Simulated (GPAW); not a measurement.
# GaSb: optical spectrum from first principles, part 2 of 2

Aim: the dielectric function of GaSb, and the optical constants that follow from it. The cell comes from an older database entry, whose edges can differ from later determinations, mostly by under a per cent.

GPAW 26.7.0; DFT, PBE, plane-wave PAW (GPAW data sets), scalar-relativistic, RPA, optical limit.

So far. Step 2 (Ground state): The gap, 0.09 eV, is so small that the occupations stay smeared, and the carriers that the smearing makes get a Drude term.

The database entry behind the starting cell differs from later determinations by our own check (about 0.4 % long), so it need not match the best structure at ambient conditions.

### Step 4. Dielectric function, RPA (continued)

The Im ε, E ∥ x has structure finer than the step of the table below, so its rows give means over 0.5 eV, whole bins alone (the curve runs from 0.305 to 21.9 eV). Peaks (eV: height): 1.18: 13.8, 1.59: 31.1, 2.78: 14.7, 3.59: 31.5, 4.52: 16.1.

Sum at mesh points, not converged in k. Im ε, E ∥ x against photon energy; means over each step:

```tsv
photon energy (eV)	Im ε, E ∥ x
1.0	6.61
1.5	19.4
2.0	11.2
2.5	12.5
3.0	12.7
3.5	23.6
4.0	10.2
4.5	14.0
5.0	9.07
5.5	4.77
6.0	4.14
6.5	3.50
7.0	2.30
7.5	2.42
8.0	1.47
8.5	1.74
9.0	1.29
9.5	1.13
10.0	0.958
10.5	0.717
11.0	0.626
11.5	0.543
12.0	0.518
12.5	0.501
13.0	0.387
13.5	0.297
14.0	0.293
14.5	0.293
15.0	0.323
15.5	0.265
16.0	0.223
16.5	0.200
17.0	0.158
17.5	0.159
18.0	0.172
18.5	0.138
19.0	0.122
19.5	0.115
20.0	0.121
20.5	0.114
21.0	0.103
21.5	0.0960
```

Values under 1 per cm are given as 1; sum at mesh points, not converged in k. Table of absorption coefficient, E ∥ x by photon energy:

photon energy (eV), log10 absorption coefficient, E ∥ x (1/cm) and a bar from the least value:
```
     1.01        4.7 
     1.99        5.5 ################
     3.02        5.7 ####################
     3.98        6.0 ##########################
     4.98        6.2 ##############################
     6.02        6.1 #############################
     6.99        6.1 #############################
     8.03        6.1 ############################
     9.02        6.1 ############################
    10.03        6.1 ############################
    11.03        6.0 ##########################
    12.02        6.0 ##########################
    13.00        5.9 #########################
    14.04        5.8 ######################
    14.96        5.8 #####################
    16.03        5.6 ##################
    16.96        5.4 ###############
    18.05        5.4 ###############
    18.97        5.3 ############
    20.06        5.2 ###########
    20.95        5.2 ##########
```

The reflectivity at normal incidence, E ∥ x has structure finer than the step of the table below, so its rows give means over 1 eV, whole bins alone (the curve runs from 0.305 to 21.9 eV). Peaks (eV: height): 1.6: 56.8, 3.7: 68.3, 5.3: 69.3, 6.9: 61.6, 7.8: 61.7, 9.0: 60.2, 10.2: 58.7.

Sum at mesh points, not converged in k. The reflectivity at normal incidence, E ∥ x by photon energy; means over each step:

```tsv
photon energy (eV)	reflectivity at normal incidence, E ∥ x (%)
1	40.5
2	42.6
3	43.1
4	52.9
5	61.6
6	55.7
7	56.0
8	53.4
9	51.7
10	52.2
11	49.7
12	42.6
13	42.1
14	30.1
15	20.6
16	16.7
17	10.7
18	6.92
19	4.98
20	3.46
21	2.72
```

The loss function −Im 1/ε at q → 0, E ∥ x has structure finer than the step of the table below, so its rows give means over 0.5 eV, whole bins alone (the curve runs from 0.305 to 21.9 eV). Peaks (eV: height): 14.22: 3.65, 15.34: 3.87, 16.03: 3.77.

Sum at mesh points, not converged in k. Loss function −Im 1/ε at q → 0, E ∥ x against energy loss; means over each step:

```tsv
energy loss (eV)	loss function −Im 1/ε at q → 0, E ∥ x
1.0	0.0129
1.5	0.0288
2.0	0.0594
2.5	0.0506
3.0	0.0527
3.5	0.0354
4.0	0.0865
4.5	0.0666
5.0	0.0665
5.5	0.103
6.0	0.121
6.5	0.144
7.0	0.162
7.5	0.212
8.0	0.228
8.5	0.316
9.0	0.275
9.5	0.398
10.0	0.362
10.5	0.517
11.0	0.632
11.5	0.847
12.0	1.07
12.5	1.35
13.0	1.47
13.5	2.57
14.0	3.25
14.5	3.34
15.0	3.04
15.5	3.21
16.0	3.37
16.5	2.49
17.0	1.87
17.5	1.22
18.0	1.19
18.5	0.919
19.0	0.664
19.5	0.534
20.0	0.487
20.5	0.449
21.0	0.364
21.5	0.315
```

The Im ε, E ∥ x has structure finer than the step of the table below, so its rows give means over 0.5 eV, whole bins alone (the curve runs from 0.305 to 21.9 eV). Peaks (eV: height): without local fields 1.56: 33.1, 2.78: 17.1, 3.55: 35.3, 4.42: 18.1; with local fields 1.18: 13.8, 1.59: 31.1, 2.78: 14.7, 3.59: 31.5, 4.52: 16.1.

Sum at mesh points, not converged in k. Im ε, E ∥ x against photon energy; means over each step:

```tsv
photon energy (eV)	without local fields	with local fields
1.0	7.10	6.61
1.5	20.7	19.4
2.0	12.2	11.2
2.5	14.4	12.5
3.0	15.8	12.7
3.5	27.4	23.6
4.0	11.7	10.2
4.5	15.6	14.0
5.0	8.90	9.07
5.5	5.11	4.77
6.0	4.26	4.14
6.5	3.52	3.50
7.0	2.34	2.30
7.5	2.53	2.42
8.0	1.58	1.47
8.5	1.81	1.74
9.0	1.12	1.29
9.5	1.14	1.13
10.0	0.808	0.958
10.5	0.675	0.717
11.0	0.619	0.626
11.5	0.537	0.543
12.0	0.486	0.518
12.5	0.433	0.501
13.0	0.294	0.387
13.5	0.280	0.297
14.0	0.261	0.293
14.5	0.267	0.293
15.0	0.220	0.323
15.5	0.191	0.265
16.0	0.130	0.223
16.5	0.124	0.200
17.0	0.110	0.158
17.5	0.131	0.159
18.0	0.111	0.172
18.5	0.0882	0.138
19.0	0.0871	0.122
19.5	0.0798	0.115
20.0	0.0792	0.121
20.5	0.0627	0.114
21.0	0.0609	0.103
21.5	0.0527	0.0960
```

At chosen wavelengths:

```tsv
wavelength (nm)	n	k	R (%)	1/α
1064	4.93	1.345	46.7	63 nm
633	3.63	1.467	38.4	34 nm
450	3.49	2.095	43.1	17 nm
365	4.20	2.527	49.7	11 nm
308	1.99	2.294	44.0	11 nm
248	1.51	3.094	61.9	6.4 nm
193	0.98	2.016	51.0	7.6 nm
```

A polished face would reflect 39 % of daylight and look grey (CIE x = 0.309, y = 0.321 under D65).

### Step 5. Summary of results

```json
{"centre of weight of the strongest loss peak in the window, first axis": "15.0 eV"}
```

**Reading.** At this level (PBE, RPA) GaSb is a semimetal or has a tiny gap, with few carriers whose number hangs on mesh and smearing,. The mesh is too coarse to trust the carriers' weight, the reflectivity or the colour to better than tens of per cent. A polished face would reflect 39 % of daylight and look grey (CIE x = 0.309, y = 0.321 under D65). The carriers' damping of 0.1 eV is typed, not computed; it shapes the response at the lowest energies. Spin-orbit coupling is left out although heavy atoms are present. The gap is so small that the smearing puts carriers across it; at a true gap they would be absent, and excitons are missing too. GPAW's carrier term has the form −ωp²/(ω + i·rate)², which damps like twice the rate and fails at low energy, so the curves leave the lowest energies out. The sum runs over mesh points 0.18 Å⁻¹ apart with no interpolation, so peaks are partly noise of the mesh, and the Drude plasma energy, a sum over the Fermi surface, isn't converged.

Run times and hardware (GPAW, PBE, GaSb, 2 atoms, cutoff 500 eV), all on 1 thread of Arm Neoverse V1, shared host:

| run | k-mesh | local-field cutoff | wall time |
| --- | --- | --- | --- |
| SCF | 6×6×6 | – | 8.4 s |
| states at fixed density | 10×10×10 | – | 95 s |
| dielectric function | 10×10×10 | 60 eV | 14 s |

Each time is that of one step. Some steps read the files of earlier runs, which need not all be listed here.

[Machine, clock and banner lines and Python warnings are left out of the logs.]

[Logs are printed without paths, hosts, clocks, repeated set-up lines and the standing remarks that a program may print on its own settings, such as how far it seeks lower states.]

[Hosts, paths, dates, database ids (printed as entryN), source tags and the programs' standing remarks are cut or masked in the printed files.]
